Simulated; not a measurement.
# What SiRh (Pm-3m) distorts into

Aim: this structure of SiRh (Pm-3m) is to be tested for unstable modes, and one is followed downhill.

Main program and level: unnamed code; DFT PBEsol, scalar-relativistic, plane waves, PAW; PAW set soft_1.

**1. The structure**

Symmetry: Pm-3m, No. 221, cubic system. Conventional cell: a = 2.947 Å, b = 2.947 Å, c = 2.947 Å, α = 90.00°, β = 90.00°, γ = 90.00°. Nearest to Si lie 8 Rh at 2.55 Å. Nearest to Rh lie 8 Si at 2.55 Å. Farther neighbours are not listed.

**2. Response at finite wavevector**

The cell comes from relaxations at this level that are not shown. Stability and thermal properties need the whole zone. Linear response on a 4×4×4 q mesh gives force constants as far as a supercell of that size would.

Contents of input.yaml:

```yaml
crystal:
  lattice:
    - [2.9472507572, 0.0, 0.0]
    - [0.0, 2.9472507572, 0.0]
    - [0.0, 0.0, 2.9472507572]
  atoms:
    - { symbol: Si, position: [0.5, 0.5, 0.5] }
    - { symbol: Rh, position: [0.0, 0.0, 0.0] }
kpoints:
  mp_grid: { grid: [16, 16, 16] }
hamiltonian:
  xc: pbesol
  pseudopotentials: { kind: paw, paw: { folder: soft_1 }, xc_functional: pbe }
scf:
  occupations: { method: methfessel_paxton, width: 0.2 }
output:
  eigenvalues: true
phonons:
  method: dfpt
  qmesh: [4, 4, 4]
  temperatures: { t_max: 1000, t_step: 50 }
  qpath:
    path:
      - [[0.0, 0.0, 0.0], [0.0, 0.5, 0.0], [0.5, 0.5, 0.0], [0.0, 0.0, 0.0], [0.5, 0.5, 0.5], [0.0, 0.5, 0.0]]
      - [[0.5, 0.5, 0.5], [0.5, 0.5, 0.0]]
    npoints: 10
```

Run with:

```bash
$ dft run input.yaml --threads 4 --pin off --max-ram 10240MiB --backend cpu --events-out ev --progress --plain --runs-dir out
```

Numbers of over 12 decimals in the logs are rounded to 6 here.

The program printed:

```text
Engine: dft, aarch64-unknown-linux-gnu
Pseudopotentials: kind: paw
Pseudopotential: Si, paw, valence charge 4, recommended cutoff 420 eV (normal), soft_1/Si.paw
Pseudopotential: Rh, paw, valence charge 17, recommended cutoff 420 eV (normal), soft_1/Rh.paw
Functional definition: PBEsol
  exchange = pbesol_x
  correlation = pbesol_c
Crystal: 2 atoms, lattice volume = 25.601 Å³
Basis set: ecut = 420 eV, 485 PW (Γ), exchange–correlation on 40×40×40 points (8 copies of the dense FFT grid, shifted against one another)
Bands: 15, of which v1, the nominal top of the filled ones, is band 11 counted from 1 (10 counted from 0)
Symmetry: 48 space group operations
k-points: 165 of 4096
Non-local potential: Si, projectors of the file, l = 0: 2, l = 1: 2, l = 2: 1
Non-local potential: Rh, projectors of the file, l = 0: 3, l = 1: 2, l = 2: 2, l = 3: 1
PAW form: soft (Blöchl's): semilocal exchange-correlation on the pseudo side does not see the compensation charge
PAW frozen core: Si, regenerated for the run's functional, and the local potential with it (the file was generated under x = pbe(κ = 0.804, μ = 0.219515), c = pbe(β = 0.066725))
PAW frozen core: Rh, regenerated for the run's functional, and the local potential with it (the file was generated under x = pbe(κ = 0.804, μ = 0.219515), c = pbe(β = 0.066725))
PAW one-centre angular grid: Si, 110 points (default); XC on 64 Gauss nodes
PAW one-centre angular grid: Rh, 590 points (default); XC on 64 Gauss nodes
Initial density: superposition of atomic densities (chi_scale 0.1, normalization cell, long waves kept (reshape's long-wave potential 0.00 eV rms))
Initial wavefunctions: pseudopotential atomic-orbital guess
Functional: x = pbesol(κ = 0.804, μ = 0.123457), c = pbesol(β = 0.046)
SCF iter   1: F=—  HF=-6962.338313 eV  |F-HF|=—  |Δ(HF+E_count)|=         —  Δρ=1.16e-1  dr2=4.27e0  ethr=3.10e-3  ⟨swp⟩=4.6  Hψ=12500  notcnv=0
preconditioner: auto → none  [metal: Δε(μ)=0.005 eV  Ē_g=9.705 eV  σ=0.200 eV  W_gap=0.02  n_scr=6 (ndim 8)  ℏωp=26.5 eV  f_vac=0.000  D(μ)=3.04/eV (n_scr^D=32)  sad-step TF]
SCF iter   2: F=—  HF=-6961.817326 eV  |F-HF|=—  |Δ(HF+E_count)|=   5.21e-1  S|Δr|=    0.00e0  Δρ=6.88e-2  dr2=1.57e0  ethr=3.10e-3  ⟨swp⟩=2.8  Hψ=5075  notcnv=0  defer=11
SCF iter   3: F=—  HF=-6961.517663 eV  |F-HF|=—  |Δ(HF+E_count)|=   3.00e-1  S|Δr|=    0.00e0  Δρ=7.64e-3  dr2=2.31e-2  ethr=3.10e-3  ⟨swp⟩=2.0  Hψ=3922  notcnv=0  defer=11
SCF iter   4: F=—  HF=-6961.514216 eV  |F-HF|=—  |Δ(HF+E_count)|=   3.45e-3  S|Δr|=    0.00e0  Δρ=1.14e-3  dr2=3.72e-4  ethr=1.10e-4  ⟨swp⟩=1.0  Hψ=3792  notcnv=0  defer=11
SCF iter   5: F=—  HF=-6961.514160 eV  |F-HF|=—  |Δ(HF+E_count)|=   5.56e-5  S|Δr|=    0.00e0  Δρ=2.59e-4  dr2=1.39e-5  ethr=1.77e-6  ⟨swp⟩=1.1  Hψ=2495  notcnv=0  defer=11
SCF iter   6: F=—  HF=-6961.514159 eV  |F-HF|=—  |Δ(HF+E_count)|=   1.52e-6  S|Δr|=    0.00e0  Δρ=8.93e-6  dr2=1.09e-8  ethr=6.62e-8  ⟨swp⟩=2.2  Hψ=3035  notcnv=0  defer=11
SCF iter   7: F=—  HF=-6961.514158 eV  |F-HF|=—  |Δ(HF+E_count)|=   3.18e-7  S|Δr|=    0.00e0  Δρ=1.18e-6  dr2=1.80e-10  ethr=5.19e-11  ⟨swp⟩=2.0  Hψ=4236  notcnv=0  defer=11
SCF iter   8: F=-6961.514158 eV  HF=-6961.514158 eV  |F-HF|=3.64e-12  |Δ(HF+E_count)|=  5.46e-11  S|Δr|=    0.00e0  Δρ=1.16e-7  dr2=1.73e-12  ethr=1.00e-12  ⟨swp⟩=5.6  Hψ=9935  notcnv=0
SCF 1 converged in 8 iterations: F = -6961.514158 eV  dr2 = 1.73e-12
  greatest PAW one-centre occupation: 0.999 electrons in one spin orbital (limit 2), on the Rh atom at site 1 (counted from 0), in its partial waves of l = 0
phonons: the bands overlap, so this run is a metal and interpolates without the dipole-dipole term. If the crystal is really an insulator or semiconductor, its LO-TO splitting is missing
NSCF: frozen V_eff on 165 k-points
NSCF: frozen V_eff on 405 k-points
DFPT response loops at q = (0, 0, 0) (fractional): preconditioner auto → Kerker (q_TF=auto, 2.640 Å⁻¹) (partly filled bands, converged f_vac=0.000); β = 1.00, the filter's whole step (`scf.mixing.beta` (0.50) is not read by the response loops under this deck's `scf.mixing.preconditioner`; to damp them name `kerker` or `kerker_dos`, under which they read `scf.mixing.beta`, and type it under 1.00, their step now; both keys bind the ground state too); Broyden in place of MSR1
NSCF: frozen V_eff on 2592 k-points
DFPT response loops at q = (0, 0, 0.25) (fractional): mixed as the last ones told, above
NSCF: frozen V_eff on 1458 k-points
DFPT response loops at q = (0, 0, -0.5) (fractional): mixed as the last ones told, above
NSCF: frozen V_eff on 4608 k-points
DFPT response loops at q = (0, 0.25, 0.25) (fractional): mixed as the last ones told, above
NSCF: frozen V_eff on 2592 k-points
DFPT response loops at q = (0, 0.25, -0.5) (fractional): mixed as the last ones told, above
NSCF: frozen V_eff on 1458 k-points
DFPT response loops at q = (0, -0.5, -0.5) (fractional): mixed as the last ones told, above
NSCF: frozen V_eff on 4352 k-points
DFPT response loops at q = (0.25, 0.25, 0.25) (fractional): mixed as the last ones told, above
NSCF: frozen V_eff on 4608 k-points
DFPT response loops at q = (0.25, 0.25, -0.5) (fractional): mixed as the last ones told, above
NSCF: frozen V_eff on 2592 k-points
DFPT response loops at q = (0.25, -0.5, -0.5) (fractional): mixed as the last ones told, above
NSCF: frozen V_eff on 810 k-points
DFPT response loops at q = (-0.5, -0.5, -0.5) (fractional): mixed as the last ones told, above
SCF converged after 8 iterations
Stability not checked: this state was not tested for a lower state beside it, because cold or Methfessel-Paxton smearing, or corrected tetrahedra, fill the levels in a way that the test cannot read (fill_not_monotonic; see scf.lower_state_search)
Free energy (F): -6961.514158 eV
Harris-Foulkes:  -6961.514158 eV  (|F-HF|=3.64e-12)
Internal energy: -6961.510690 eV  (E = F + TS)
E sigma→0 (E₀):  -6961.513291 eV
Entropy (-TS):   -0.003468 eV (-1.734 meV/atom)
Fermi energy:    18.749871 eV
--- Per-component energies (eV) ---
  E_band       = -106.968912
  E_kinetic    = 584.317555
  E_local      = -1963.781758  (includes V_loc(G=0)·N_el)
  E_nonlocal   = 323.096897
  E_hartree    = 772.786603
  E_xc         = -259.148151
  E_vxc        = -303.977921  (∫ρ·V_xc dr)
  E_paw        = -4038.637824  (= ΣΔE_a)
  E_vpaw       = -292.196879  (= ΣTr[D̂ρ^β])
  E_aug_tail   = -0.000018  (compensation charges beyond the density's cutoff)
  E_ewald      = -2380.451755
  E_core_change = 0.307761  (= ΣΔE_core)
  E_smearing   = -0.003468  (= −TS)
  E_closure    = 0.000000  (closes the sum)
  Σ components = -6961.514158   (vs F -6961.514158, Δ=0.00e0)
--- Band table (eV; the first three rows and the last of 165) ---
  k-point 0: bands = [... 7 lower, 16.7864, 16.7864, 16.7864, 21.0005, 21.0005, 21.0005, 27.3440, 27.3440]
  k-point 1: bands = [... 7 lower, 16.6671, 16.6671, 16.7958, 20.6709, 21.1773, 21.1773, 27.2044, 27.5867]
  k-point 2: bands = [... 7 lower, 16.3658, 16.3658, 16.8230, 19.9262, 21.6525, 21.6525, 26.8207, 27.9554]
  k-point 164: bands = [... 7 lower, 15.2856, 18.2197, 18.2197, 20.9382, 20.9382, 20.9382, 23.7370, 23.7370]
--- Phonons (Γ-DFPT): 2 representative perturbations + reference (Σ response iterations 7) ---
  ASR residual: 5.183e-5 → 0.000e0 eV/Å²; symmetrization residual: 8.425e-7 eV/Å²
  ASR residual per site (eV/Å²): 5.18e-5 1.12e-5
  Γ frequencies (cm⁻¹): 0.00 0.00 0.00 195.30 195.30 195.30
--- Phonons (arbitrary-q DFPT): 10 irreducible q on the 4×4×4 mesh ---
  q = [0.0000, 0.0000, 0.0000] (star 1, of the zone-centre solve; hermiticity 5.44e-7, symmetrization 1.01e-12): -0.00 -0.00 0.00 195.30 195.30 195.30
  q = [0.0000, 0.0000, 0.2500] (star 6, 4 solved perturbations in 4032 linear systems a pass and spin channel, the states on 1296 of 4096 k-point pairs; hermiticity 1.49e-6, symmetrization 2.39e-13): -10.83 61.20 61.20 217.20 217.20 267.78
  q = [0.0000, 0.0000, -0.5000] (star 3, 4 solved perturbations in 2268 linear systems a pass and spin channel, the states on 729 of 4096 k-point pairs; hermiticity 1.14e-8, symmetrization 5.72e-9): 58.17 58.17 111.51 243.53 243.53 355.00
  q = [0.0000, 0.2500, 0.2500] (star 12, 4 solved perturbations in 7056 linear systems a pass and spin channel, the states on 2304 of 4096 k-point pairs; hermiticity 1.63e-6, symmetrization 1.15e-13): -91.08 11.39 76.18 213.78 228.59 298.71
  q = [0.0000, 0.2500, -0.5000] (star 12, 6 solved perturbations on 1296 of 4096 k-point pairs; hermiticity 9.92e-7, symmetrization 2.79e-7): -39.99 70.63 116.91 212.94 251.55 306.65
  q = [0.0000, -0.5000, -0.5000] (star 3, 4 solved perturbations in 2268 linear systems a pass and spin channel, the states on 729 of 4096 k-point pairs; hermiticity 2.45e-6, symmetrization 6.67e-12): 79.19 79.19 82.68 183.51 244.66 244.66
  q = [0.2500, 0.2500, 0.2500] (star 8, 2 solved perturbations on 2176 of 4096 k-point pairs; hermiticity 6.47e-7, symmetrization 8.63e-13): -117.05 -117.05 7.76 242.68 242.68 270.50
  q = [0.2500, 0.2500, -0.5000] (star 12, 4 solved perturbations in 7056 linear systems a pass and spin channel, the states on 2304 of 4096 k-point pairs; hermiticity 6.73e-7, symmetrization 3.46e-8): -86.77 69.89 123.35 222.57 261.30 288.00
  q = [0.2500, -0.5000, -0.5000] (star 6, 4 solved perturbations in 4032 linear systems a pass and spin channel, the states on 1296 of 4096 k-point pairs; hermiticity 7.30e-7, symmetrization 6.74e-10): 65.69 93.64 93.64 235.48 266.39 266.39
  q = [-0.5000, -0.5000, -0.5000] (star 1, 2 solved perturbations on 405 of 4096 k-point pairs; hermiticity 4.58e-10, symmetrization 2.29e-10): 115.06 115.06 115.06 284.94 284.94 284.94
  sum rule: each row above includes the acoustic sum rule's correction from the zone centre's row sums; it moved no ω² by more than (0.71 cm⁻¹)²
  mesh force constants: q→R imaginary residual 2.04e-18; ASR residual 5.183e-5 → 0.000e0 eV/Å²; symmetrization residual 5.329e-15 eV/Å²
  interpolated dispersion: 62 rows × 6 modes
  density of states and harmonic sums: on the 24×24×24 q-mesh, interpolated from the force constants of a 4×4×4 supercell (no non-analytic term)
  largest difference from the sums on the solved wave vectors: F 3.58e-2 eV, S 4.20e-5 and C_V 6.19e-6 eV/K
  zero-point energy: 0.055763 eV/cell   skipped modes (ω ≤ 0): 427, of them read as no rigid motion or as one in doubt: 424 (1.025e0 modes/cell left out, lowest -117.13 cm⁻¹)   left out of the sums: 1.71e-1 of the cell's modes: C_V's classical limit lies that fraction below 3 k_B per atom; for a crystal, a wire or a layer, F and S can be off by more, and a phonons.interpolated_qmesh denser along its periods is the remedy for the sampling
```

It took 5.2 min on 4 threads of Arm Neoverse V1, shared host; peak memory 2.2 GiB; 20 min of CPU time.

Numbers from this step:

```yaml
volume_per_atom: 12.80 Å³
gap_on_the_k_mesh: 0 eV
sum_rule_residual_before_enforcement: 5.18e-5 eV/Å²
lowest_frequency_on_the_path: -117.0 cm⁻¹
point_group: m-3m
highest_frequency_on_the_path_or_at_a_solved_wavevector: 355 cm⁻¹
highest_optical_mode_at_the_zone_centre_no_lo_to_term: 195.3 cm⁻¹
lowest_optical_zone_centre_mode: 195.3 cm⁻¹
lowest_mode_on_the_q_mesh_acoustic_modes_at_gamma_apart: -117.0 cm⁻¹
```

Frequencies (cm⁻¹) solved at each irreducible wavevector; negative means imaginary. Frequencies by wavevector, by row:

```csv
q in reciprocal lattice units,star,mode 1,mode 2,mode 3,mode 4,mode 5,mode 6
0 0 0,1,0,0,0,195.3,195.3,195.3
0 0 0.25,6,-10.8,61.2,61.2,217.2,217.2,267.8
0 0 -0.5,3,58.2,58.2,111.5,243.5,243.5,355
0 0.25 0.25,12,-91.1,11.4,76.2,213.8,228.6,298.7
0 0.25 -0.5,12,-40,70.6,116.9,212.9,251.6,306.6
0 -0.5 -0.5,3,79.2,79.2,82.7,183.5,244.7,244.7
0.25 0.25 0.25,8,-117,-117,7.8,242.7,242.7,270.5
0.25 0.25 -0.5,12,-86.8,69.9,123.3,222.6,261.3,288
0.25 -0.5 -0.5,6,65.7,93.6,93.6,235.5,266.4,266.4
-0.5 -0.5 -0.5,1,115.1,115.1,115.1,284.9,284.9,284.9
```

Interpolated from a 4×4×4 q mesh. Phonon branches along the path, in cm⁻¹:

```csv
point,branch 1,branch 2,branch 3,branch 4,branch 5,branch 6
Γ,0,0,0,195,195,195
halfway,-11,61,61,217,217,268
X,58,58,112,244,244,355
halfway,-40,71,117,213,252,307
M,79,79,83,184,245,245
halfway,-91,11,76,214,229,299
Γ,0,0,0,195,195,195
halfway,-117,-117,8,243,243,270
R,115,115,115,285,285,285
halfway,-87,70,123,223,261,288
X,58,58,112,244,244,355
jump to R,115,115,115,285,285,285
halfway,66,94,94,236,266,266
M,79,79,83,184,245,245
```

The phonon branches as a text plot (rows in cm⁻¹):

```
    345 |      ****                                    ***
    326 |     *    *                                  *
    306 |                  ***                       *
    286 |    *      *     *   *              ********     **
    266 |   *        **  *           ********    ****      ***
    247 |      **************  *        ****      *  *****  * ***
    227 |  * **   **         *  *   *  *           *****     *
    208 | ***       *     ******** ****                       *
    188 |*           *****       ***                           **
    168 |
    148 |
    129 |          *                                ****
    109 |      **** **                      ********    *****
     90 |             ****                 **    ***       * ****
     70 |   ***   ***************   *    **         **      ****
     50 |  * * ***   *     **  *** * **               ****
     30 | *                   *  *                *
     11 |**                  *         **
     -9 |  **             *       *
    -28 |         * *            * *       *           *
    -48 |          *                *
    -68 |                  **   *                  *  *
    -88 |                    ***     **  **         **
   -107 |                              **
         Γ      X      M          Γ            R        X|R     M
```

Symmetry leaves 10 wavevectors to solve. The lowest mode among them, the acoustic zeros apart, lies at q = (0.25, 0.25, 0.25) and is imaginary, 117.0i cm⁻¹, so the energy falls along it.

**3. The mode frozen in, largest atomic shift 0 Å**

The mode followed lies at q = (0, 0.25, 0.25) with frequency 91.1i cm⁻¹, one of the unstable modes though not the softest. At small amplitude the distorted cell has space group no. 51 by a symmetry search on the positions. The undistorted cell that holds it gives the zero of energy on the same k mesh.

System of this step: SiRh. It takes space group Pm-3m (No. 221, cubic). Conventional cell: a = 2.947 Å, b = 2.947 Å, c = 2.947 Å, α = 90.00°, β = 90.00°, γ = 90.00°. Si has 8 Rh at 2.55 Å nearest. Rh has 8 Si at 2.55 Å nearest. Farther neighbours are not listed.

input.yaml, the sections that differ from step 2:

```yaml
crystal:
  lattice:
    - [2.9472507572, 0.0, 0.0]
    - [0.0, 2.9472507572, -2.9472507572]
    - [0.0, 5.8945015144, 5.8945015144]
  atoms:
    - { symbol: Si, position: [0.5, 0.0, 0.25] }
    - { symbol: Si, position: [0.5, 0.5, 0.5] }
    - { symbol: Si, position: [0.5, 0.0, 0.75] }
    - { symbol: Si, position: [0.5, 0.5, 0.0] }
    - { symbol: Rh, position: [0.0, 1.0, 0.0] }
    - { symbol: Rh, position: [0.0, 0.5, 0.25] }
    - { symbol: Rh, position: [0.0, 0.0, 0.5] }
    - { symbol: Rh, position: [0.0, 0.5, 0.75] }
kpoints:
  mp_grid: { grid: [12, 8, 4] }
output:
  forces: true
  stress: true
  eigenvalues: true
# hamiltonian, scf: as in step 2
# phonons: removed
```

The program printed:

```text
[...]
Crystal: 8 atoms, lattice volume = 102.403 Å³
Basis set: ecut = 420 eV, 1999 PW (Γ), exchange–correlation on 40×60×120 points (8 copies of the dense FFT grid, shifted against one another)
Bands: 51, of which v1, the nominal top of the filled ones, is band 42 counted from 1 (41 counted from 0)
Symmetry: 32 space group operations
[...]
k-points: 105 of 384
[...]
k-point 0: bands = [... 38 lower, 16.7880, 16.7886, 18.1375, 19.1847, 19.1847, 20.6633, 20.6934, 20.6934, ... 5 higher]
  k-point 1: bands = [... 38 lower, 16.6266, 16.7355, 18.2003, 18.7246, 19.7411, 20.6367, 20.8046, 20.8122, ... 5 higher]
  k-point 2: bands = [... 38 lower, 16.5878, 16.5878, 18.3939, 18.3939, 20.3238, 20.3238, 20.6984, 20.6984, ... 5 higher]
  k-point 104: bands = [... 38 lower, 16.3652, 16.3652, 18.4060, 18.4060, 18.4060, 18.4060, 20.4228, 20.4228, ... 5 higher]
[key lines of the parts left out:]
SCF converged after 7 iterations
Free energy (F): -27846.056199 eV
Fermi energy:    18.758305 eV
P = ⅓ Tr σ = 0.0285 GPa (0.285 kbar)
```

Run time: 7.5 s. Hardware: 4 threads; peak memory 0.66 GiB.

This step gave:

```
pressure                         : 0.02854 GPa
energy from the undistorted cell : 0 meV/atom
```

The run ends at a pressure of 0.03 GPa.

**4. The mode frozen in, largest atomic shift 0.14 Å**

The atoms are moved along the unstable eigenvector, the largest shift by 0.14 Å, with the cell fixed.

input.yaml, the sections that differ from step 3:

```yaml
crystal:
  lattice:
    - [2.9472507572, 0.0, 0.0]
    - [0.0, 2.9472507572, -2.9472507572]
    - [0.0, 5.8945015144, 5.8945015144]
  atoms:
    - { symbol: Si, position: [0.5, 0.0, 0.25] }
    - { symbol: Si, position: [0.5, 0.5213922761, 0.5] }
    - { symbol: Si, position: [0.5, 0.0, 0.75] }
    - { symbol: Si, position: [0.5, 0.4786077239, 0.0] }
    - { symbol: Rh, position: [0.0, 0.966411087, 0.0] }
    - { symbol: Rh, position: [0.0, 0.5, 0.25] }
    - { symbol: Rh, position: [0.0, 0.033588913, 0.5] }
    - { symbol: Rh, position: [0.0, 0.5, 0.75] }
# kpoints, hamiltonian, scf, output: as in step 3
```

The program printed:

```text
[...]
Crystal: 8 atoms, lattice volume = 102.403 Å³
Basis set: ecut = 420 eV, 1999 PW (Γ), exchange–correlation on 40×60×120 points (8 copies of the dense FFT grid, shifted against one another)
Bands: 51, of which v1, the nominal top of the filled ones, is band 42 counted from 1 (41 counted from 0)
Symmetry: 8 space group operations
[...]
k-points: 105 of 384
[...]
k-point 0: bands = [... 38 lower, 16.8170, 16.8312, 18.0864, 18.9024, 19.1098, 20.4486, 20.6177, 20.7960, ... 5 higher]
  k-point 1: bands = [... 38 lower, 16.6907, 16.7375, 18.1435, 18.5995, 19.5091, 20.3406, 20.7934, 20.8528, ... 5 higher]
  k-point 2: bands = [... 38 lower, 16.6196, 16.6196, 18.3167, 18.3167, 20.0041, 20.0041, 20.9194, 20.9194, ... 5 higher]
  k-point 104: bands = [... 38 lower, 16.4781, 16.4781, 18.3615, 18.3615, 18.4622, 18.4622, 20.4026, 20.4026, ... 5 higher]
[key lines of the parts left out:]
SCF converged after 7 iterations
Free energy (F): -27846.090931 eV
Fermi energy:    18.746760 eV
P = ⅓ Tr σ = 0.0210 GPa (0.210 kbar)
```

It took 7.9 s on 4 threads; peak memory 0.66 GiB; 31 s of CPU time.

Numbers from this step:

| Quantity | Value |
| --- | --- |
| pressure | 0.02105 GPa |
| energy from the undistorted cell | -4.533 meV/atom |

The energy, extrapolated to zero smearing, is -4.53 meV/atom against the undistorted cell.

The run ends at a pressure of 0.02 GPa, with forces up to 0.069 eV/Å.

**5. Energy along the mode, all amplitudes (two of the runs are shown above)**

An imaginary frequency means negative curvature, so the energy should fall and then rise again as anharmonic terms take over.

Numbers from this step:

```yaml
depth_at_the_lowest_point_sampled: 4.533 meV/atom
largest_atomic_shift_at_that_point: 0.14 Å
```

Energy from the parent against largest atomic shift:

```csv
largest atomic shift (Å),energy from the parent (meV/atom)
0.000,0
0.040,-0.624
0.080,-2.19
0.140,-4.53
0.220,-3.17
0.320,10.8
```

Displacement at unit largest shift by atom:

```csv
atom,x (Å),y (Å),z (Å),size
Si1,0.000,0.000,0.000,0.000
Si2,0.000,0.450,-0.450,0.636
Si3,0.000,0.000,0.000,0.000
Si4,0.000,-0.450,0.450,0.636
Rh5,0.000,-0.707,0.707,1.000
Rh6,0.000,0.000,0.000,0.000
Rh7,0.000,0.707,-0.707,1.000
Rh8,0.000,0.000,0.000,0.000
```

The lowest of the steps tried is at 0.14 Å, 4.53 meV/atom below the parent; the bottom of the well need not coincide with a step.

[end of part 1 of 2]

[Logs are printed without paths, hosts, clocks, repeated set-up lines and the standing remarks that a program may print on its own settings, such as how far it seeks lower states.]

[Hosts, paths, dates, database ids (printed as entryN), source tags and the programs' standing remarks are cut or masked in the printed files.]
